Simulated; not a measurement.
## Lattice dynamics of Yb (Fm-3m, 1 atom in the cell)

Wanted: phonon frequencies of Yb (Fm-3m, 1 atom in the cell) and what follows from them.

Calculated with an electronic-structure code; DFT PBEsol, scalar-relativistic, plane waves, PAW.

Report form: the programs' logs are mostly left out.

### Step 1. The starting structure

The structure is cubic, space group Fm-3m (No. 225). The conventional cell has a = 5.486 Å, b = 5.486 Å, c = 5.486 Å, α = 90.00°, β = 90.00°, γ = 90.00°. Nearest to Yb lie 12 Yb at 3.88 Å.

### Step 2. Bringing the structure to rest, k-mesh 10×10×10, smearing width 0.01 eV

The cell and atoms are relaxed, since residual forces and stress would shift the frequencies.

input.yaml reads:

```yaml
crystal:
  lattice:
    - [0.0, 2.7431, 2.7431]
    - [2.7431, 0.0, 2.7431]
    - [2.7431, 2.7431, 0.0]
  atoms:
    - { symbol: Yb, position: [0.0, 0.0, 0.0] }
kpoints:
  mp_grid: { grid: [10, 10, 10] }
hamiltonian:
  xc: pbesol
scf:
  occupations: { method: gaussian, width: 0.01 }
output:
  forces: true
  stress: true
  eigenvalues: true
relax:
  adjacent_minimum: "off"
  f_tol: 0.005
  max_steps: 80
  cell: { stress_tol: 0.05 }
```

On the command line:

```console
$ dft run input.yaml --threads 8 --pin off --max-ram 14336MiB --backend cpu --events-out ev --progress --plain --runs-dir out
```

Wall time 3 s (8 threads of Intel Xeon Platinum 8488C (Sapphire Rapids), shared host); peak memory 0.44 GiB; 16 s of CPU time.

The steps of the relaxation:

```tsv
step	energy less that of the first step (eV)	largest force component (eV/Å)	pressure (GPa)	volume (Å³)
1	0.0000	0.0000	-3.39	41.28
2	-0.0645	0.0000	-2.45	37.85
3	-0.1090	0.0000	0.25	32.43
4	-0.1091	0.0000	-0.05	32.87
5	-0.1091	0.0000	0.00	32.80
6*	-0.1078	0.0000	-0.07	32.80
7	-0.1078	0.0000	0.00	32.70
8*	-0.1078	0.0000	0.00	32.70
```

Relaxation steps marked * repeat the geometry before them on a plane-wave basis chosen anew for their cell, so energy and pressure can jump there.

```tsv
conventional cell, symmetrised	before	after	change
a (Å)	5.486	5.076	-7.5 %
b (Å)	5.486	5.076	-7.5 %
c (Å)	5.486	5.076	-7.5 %
volume (Å³/atom)	41.28	32.70	-20.8 %
```

Final coordinates:

```xyz
1
Lattice="0.0000 2.5380 2.5380 2.5380 0.0000 2.5380 2.5380 2.5380 0.0000" Properties=species:S:1:pos:R:3 pbc="T T T"
Yb    0.0000    0.0000    0.0000
```

Numbers from this step:

| Property | Result |
| --- | --- |
| pressure | -5.95e-4 GPa |
| volume per atom | 32.70 Å³ |
| gap on the k-mesh | 0 eV |

In this step the volume went from 41.28 to 32.70 Å³/atom.

### Step 3. Relaxation, k-mesh 14×14×14, smearing width 0.1 eV

The relaxation is repeated from its end, on the mesh and smearing that suit the cell and gap now reached.

input.yaml, the sections that differ from step 2:

```yaml
crystal:
  lattice:
    - [0.0, 2.5380407206, 2.5380407206]
    - [2.5380407206, 0.0, 2.5380407206]
    - [2.5380407206, 2.5380407206, 0.0]
  atoms:
    - { symbol: Yb, position: [0.0, 0.0, 0.0] }
kpoints:
  mp_grid: { grid: [14, 14, 14] }
scf:
  occupations: { method: gaussian, width: 0.1 }
# hamiltonian, output, relax: as in step 2
```

It took 1.7 s on 8 threads; peak memory 0.45 GiB; 9.3 s of CPU time.

Little changed from the start: no atom moved by 0.005 Å and no cell edge by 0.1 %.

Numbers from this step:

* pressure: -0.04655 GPa
* volume per atom: 32.63 Å³

In this step the volume went from 32.70 to 32.63 Å³/atom.

### Step 4. Tight relaxation

Phonons need a cell at rest on their own settings, so the relaxation is repeated with tight tolerances on forces and stress on the k mesh and occupations of the first response run.

input.yaml reads:

```yaml
crystal:
  lattice:
    - [0.0, 2.5362613608, 2.5362613608]
    - [2.5362613608, 0.0, 2.5362613608]
    - [2.5362613608, 2.5362613608, 0.0]
  atoms:
    - { symbol: Yb, position: [0.0, 0.0, 0.0] }
kpoints:
  mp_grid: { grid: [16, 16, 16] }
hamiltonian:
  xc: pbesol
scf:
  occupations: { method: methfessel_paxton, width: 0.2 }
output:
  forces: true
  stress: true
  eigenvalues: true
relax:
  adjacent_minimum: "off"
  f_tol: 0.001
  max_steps: 60
  cell: { stress_tol: 0.01 }
```

Run time: 3.1 s. Hardware: 8 threads; peak memory 0.47 GiB.

Step by step:

```tsv
step	energy less that of the first step (eV)	largest force component (eV/Å)	pressure (GPa)	volume (Å³)
1	0.0000	0.0000	-0.42	32.63
2	-0.0007	0.0000	-0.22	32.31
3	-0.0010	0.0000	0.00	31.98
4*	-0.0009	0.0000	0.00	31.98
```

Relaxation steps marked * repeat the geometry before them on a plane-wave basis chosen anew for their cell, so energy and pressure can jump there.

```tsv
conventional cell, symmetrised	before	after	change
a (Å)	5.073	5.039	-0.7 %
b (Å)	5.073	5.039	-0.7 %
c (Å)	5.073	5.039	-0.7 %
volume (Å³/atom)	32.63	31.98	-2.0 %
```

Final coordinates:

```xyz
1
Lattice="0.0000 2.5193 2.5193 2.5193 0.0000 2.5193 2.5193 2.5193 0.0000" Properties=species:S:1:pos:R:3 pbc="T T T"
Yb    0.0000    0.0000    0.0000
```

This step gave:

- pressure: -5.52e-5 GPa
- volume per atom: 31.98 Å³

The forces vanish by symmetry and the pressure is 0.000 GPa, within the tolerances set. The cell now holds 31.98 Å³/atom.

### Step 5. Phonons on a q mesh

Stability and thermal properties need the whole zone. Linear response on a 4×4×4 q mesh gives force constants as far as a supercell of that size would.

input.yaml reads:

```yaml
crystal:
  lattice:
    - [0.0, 2.5192807239, 2.5192807239]
    - [2.5192807239, 0.0, 2.5192807239]
    - [2.5192807239, 2.5192807239, 0.0]
  atoms:
    - { symbol: Yb, position: [0.0, 0.0, 0.0] }
kpoints:
  mp_grid: { grid: [16, 16, 16] }
hamiltonian:
  xc: pbesol
scf:
  occupations: { method: methfessel_paxton, width: 0.2 }
output:
  eigenvalues: true
phonons:
  method: dfpt
  qmesh: [4, 4, 4]
  temperatures: { t_max: 1000, t_step: 50 }
  qpath:
    path:
      - [[0.0, 0.0, 0.0], [0.5, 0.0, 0.5], [0.625, 0.25, 0.625]]
      - [[0.375, 0.375, 0.75], [0.0, 0.0, 0.0], [0.5, 0.5, 0.5], [0.5, 0.25, 0.75], [0.5, 0.0, 0.5]]
    npoints: 10
```

It took 1.8 min on 8 threads; peak memory 5 GiB; 12 min of CPU time.

This step gave:

* sum-rule residual before enforcement: 3.17e-6 eV/Å²
* lowest frequency on the path: 0 cm⁻¹
* highest frequency on the path or at a solved wavevector: 98.24 cm⁻¹
* mean frequency: 64.6 cm⁻¹
* Debye temperature (second moment): 125 K
* logarithmic mean frequency: 61.2 cm⁻¹
* lowest mode on the q mesh (acoustic modes at Γ apart): 30.4 cm⁻¹
* zero-point energy per atom: 12.02 meV
* heat capacity at 300 K: 24.73 J/(mol atoms K)
* vibrational entropy at 300 K: 55.62 J/(mol atoms K)

Frequencies (cm⁻¹) solved at each irreducible wavevector; negative means imaginary. Frequencies by wavevector, by row:

```tsv
q in reciprocal lattice units	star	mode 1	mode 2	mode 3
0 0 0	1	0	0	0
0 0 0.25	8	30.4	30.4	65.2
0 0 -0.5	4	46.5	46.5	91.9
0 0.25 0.25	6	50.5	50.5	61
0 0.25 -0.5	24	60.4	66.2	90
0 0.25 -0.25	12	42.5	69.4	79.4
0 -0.5 -0.5	3	73.8	73.8	98.2
0.25 -0.5 -0.25	6	65.2	86.1	86.1
```

Interpolated from a 4×4×4 q mesh. Phonon branches along the path, in cm⁻¹:

```tsv
point	branch 1	branch 2	branch 3
Γ	0	0	0
halfway	50	50	61
X	74	74	98
halfway	72	76	96
U	65	79	91
jump to K	65	79	91
halfway	29	55	69
Γ	0	0	0
halfway	30	30	65
L	46	46	92
halfway	55	67	90
W	65	86	86
halfway	70	78	95
X	74	74	98
```

The phonon density of states has structure finer than the step of the table below, so its rows give means over 5 cm⁻¹, whole bins alone (the curve runs from 0.5 to 98.5 cm⁻¹). Peaks (cm⁻¹: height): 64.5: 0.0588, 90.5: 0.0995.

Tetrahedra on a 24×24×24 mesh, mean over bins of 1 cm-1. Interpolated from a 4×4×4 q mesh. Phonon density of states against wavenumber; means over each step:

wavenumber (cm⁻¹), phonon density of states (1/cm⁻¹/cell) and a bar:
```
        5     0.0004 
       10     0.0017 #
       15     0.0035 #
       20     0.0059 ##
       25     0.0089 ###
       30     0.0126 #####
       35     0.0175 #######
       40     0.0245 ##########
       45     0.0376 ###############
       50     0.0500 ####################
       55     0.0529 #####################
       60     0.0559 ######################
       65     0.0556 ######################
       70     0.0474 ###################
       75     0.0465 ##################
       80     0.0431 #################
       85     0.0473 ###################
       90     0.0755 ##############################
       95     0.0128 #####
```

Second derivatives of the energy by pair, one row for each kind of neighbour of each atom listed. Each entry sums the pair over the periodic images of the supercell that the q mesh stands for, and in a polar crystal it holds the long-range dipole part too. Force constants by pair, by row:

```tsv
atom	neighbour	distance (Å)	third of the trace (eV/Å²)	along the pair's line (eV/Å²)
Yb1	itself	0	2.886	–
Yb1	Yb	3.563	-0.2687	-0.7385
Yb1	Yb	5.039	0.0486	0.1418
Yb1	Yb	6.171	-2.00e-4	-0.0079
Yb1	Yb	7.126	0.0172	0.0533
```

Harmonic thermodynamic functions per atom, from the density of states. Interpolated from a 4×4×4 q mesh. Thermodynamic functions, by row:

```tsv
T (K)	F_vib (meV/atom)	S (J/mol-atom/K)	C_V (J/mol-atom/K)
0	12.02	0	0
50	9.26	14.32	18.66
100	-2.29	29.06	23.1
200	-41.9	45.64	24.46
300	-94.72	55.62	24.73
400	-156.2	62.75	24.82
500	-224.2	68.29	24.86
600	-297.4	72.83	24.89
700	-375	76.67	24.9
800	-456.2	79.99	24.91
900	-540.6	82.93	24.92
1000	-628	85.55	24.92
```

Harmonic mean-square displacement, third of the trace. Interpolated from a 4×4×4 q mesh. Mean square displacements, by row:

```tsv
T (K)	Yb1 U_eq (Å²)
0	0.00172
100	0.00576
300	0.01666
600	0.03321
```

Symmetry leaves 8 wavevectors to solve. The lowest mode among them, the acoustic zeros apart, lies at q = (0, 0, 0.25) and is real, 30.4 cm⁻¹.

### Step 6. What came out

```json
{
  "space group after relaxation (within 0.01 Å)": "Fm-3m",
  "volume per atom": "32.0 Å³",
  "electronic character": "no gap on this mesh",
  "lowest mode on the q mesh (acoustic modes at Γ apart)": "30.4 cm⁻¹",
  "highest frequency on the path or at a solved wavevector": "98.2 cm⁻¹",
  "zero-point energy per atom": "12.0 meV",
  "heat capacity at 300 K": "24.7 J/(mol atoms K)",
  "vibrational entropy at 300 K": "55.6 J/(mol atoms K)",
  "Debye temperature (second moment)": "125 K",
  "imaginary modes on the 4×4×4 q mesh": "none"
}
```

**Reading.** The structure is a minimum as far as tested: no mode is imaginary at the 8 irreducible wavevectors of the 4×4×4 mesh, and the softest away from the acoustic zeros lies at 30 cm⁻¹. With no gap, or one that is small against the smearing, the frequencies hang on the k mesh and the smearing, most of all near Kohn anomalies. The phonon runs are without spin polarisation, although Yb often carries a moment. The 4f shell is treated without a U, so valence and screening may be off. Spin-orbit coupling is left out, which can matter for the heavy elements here. A phonon run warned that its eigensolver left some bands unconverged in a pass. These are harmonic frequencies at zero temperature: anharmonic shifts, linewidths and thermal expansion are left out.

[Logs are printed without paths, hosts, clocks, repeated set-up lines and the standing remarks that a program may print on its own settings, such as how far it seeks lower states.]

[Hosts, paths, dates, database ids (printed as entryN), source tags and the programs' standing remarks are cut or masked in the printed files.]
